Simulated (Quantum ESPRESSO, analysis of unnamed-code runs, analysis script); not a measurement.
Entries from a set of simulations; values are calculated unless marked as measured. Some values are withheld and marked by numbers in brackets.

**Where Al_i (4-fold void) puts its levels in AlP (F-43m) (Quantum ESPRESSO)**

The cell holds 55 atoms: 28 Al and 27 P. Cell: a = 11.598 Å, b = 11.598 Å, c = 11.598 Å, α = 60.0°, β = 60.0°, γ = 60.0°. It derives from AlP (space group F-43m). Nearest the centre at fractional (0.250, 0.917, 0.250): Al55 at 0.05 Å, Al21 at 2.53 Å, Al33 at 2.58 Å, Al19 at 2.58 Å, Al3 at 2.59 Å, P32 at 2.68 Å, P16 at 2.68 Å, P2 at 2.69 Å.

```
method                                                                                                     : Quantum ESPRESSO plane-wave DFT, PBEsol, GBRV 1.5 PBEsol potentials; relaxation of all atoms of a defect supercell (and 4 further levels or steps)
program                                                                                                    : Quantum ESPRESSO 7.5 and analysis script
settings of one run                                                                                        : k points one point (1/4, 1/4, 1/4), cutoff 544.228 eV, 114 bands, potential files Al: al_pbesol_v1.uspp.F.UPF, P: p_pbesol_v1.5.uspp.F.UPF, valence Al: 3.0, P: 5.0 e, potential kinds Al: us, P: us, pp set GBRV 1.5 PBEsol, ecut scale 0.9, twin task dl-17e72db584103050, cell from relaxed with Quantum ESPRESSO at this level in an earlier run
cost                                                                                                       : 12 runs, 83 min in all on 4 MPI ranks of Arm Neoverse V2, shared host (the runs of this entry)
notes                                                                                                      : The program’s warnings: negative rho and the system is metallic, specify occupations. Of the steps between neighbouring charges, (+1/0) (1.73 eV) lies outside the gap. Where such a step puts a carrier into a host band, it costs more at these k-points than at the band edge (no band-filling term is applied), and its value means little; where the carrier stays bound, the too small gap or a large relaxation puts the step outside. Limits: PBEsol makes the gap too small and tends to spread out bound carriers; force components of up to 0.20 eV/Å remain in a run at the final settings.
gap of the host                                                                                            : [1]
level (plus 2/plus 1)                                                                                      : 0.53 eV above the valence top
formation energy at charge plus 3, Fermi level at the valence top, the exchanged atoms from their elements : 1.20 eV
formation energy at charge plus 2, Fermi level at the valence top, the exchanged atoms from their elements : 1.25 eV
formation energy at charge plus 1, Fermi level at the valence top, the exchanged atoms from their elements : 1.78 eV
```

Q: Give the missing entries.

[1] gap of the host (AlP): 1.45 eV. With Quantum ESPRESSO, Al_i (4-fold void) has (+2/+1) at 0.53 eV above the valence top and, in doubt (see the remarks), (+3/+2) at 0.05 eV, in a gap of 1.45 eV (charges 0 to +3 were run).

[Logs are printed without paths, hosts, clocks, repeated set-up lines and the standing remarks that a program may print on its own settings, such as how far it seeks lower states.]

[Hosts, paths, dates, database ids (printed as entryN), source tags and the programs' standing remarks are cut or masked in the printed files.]
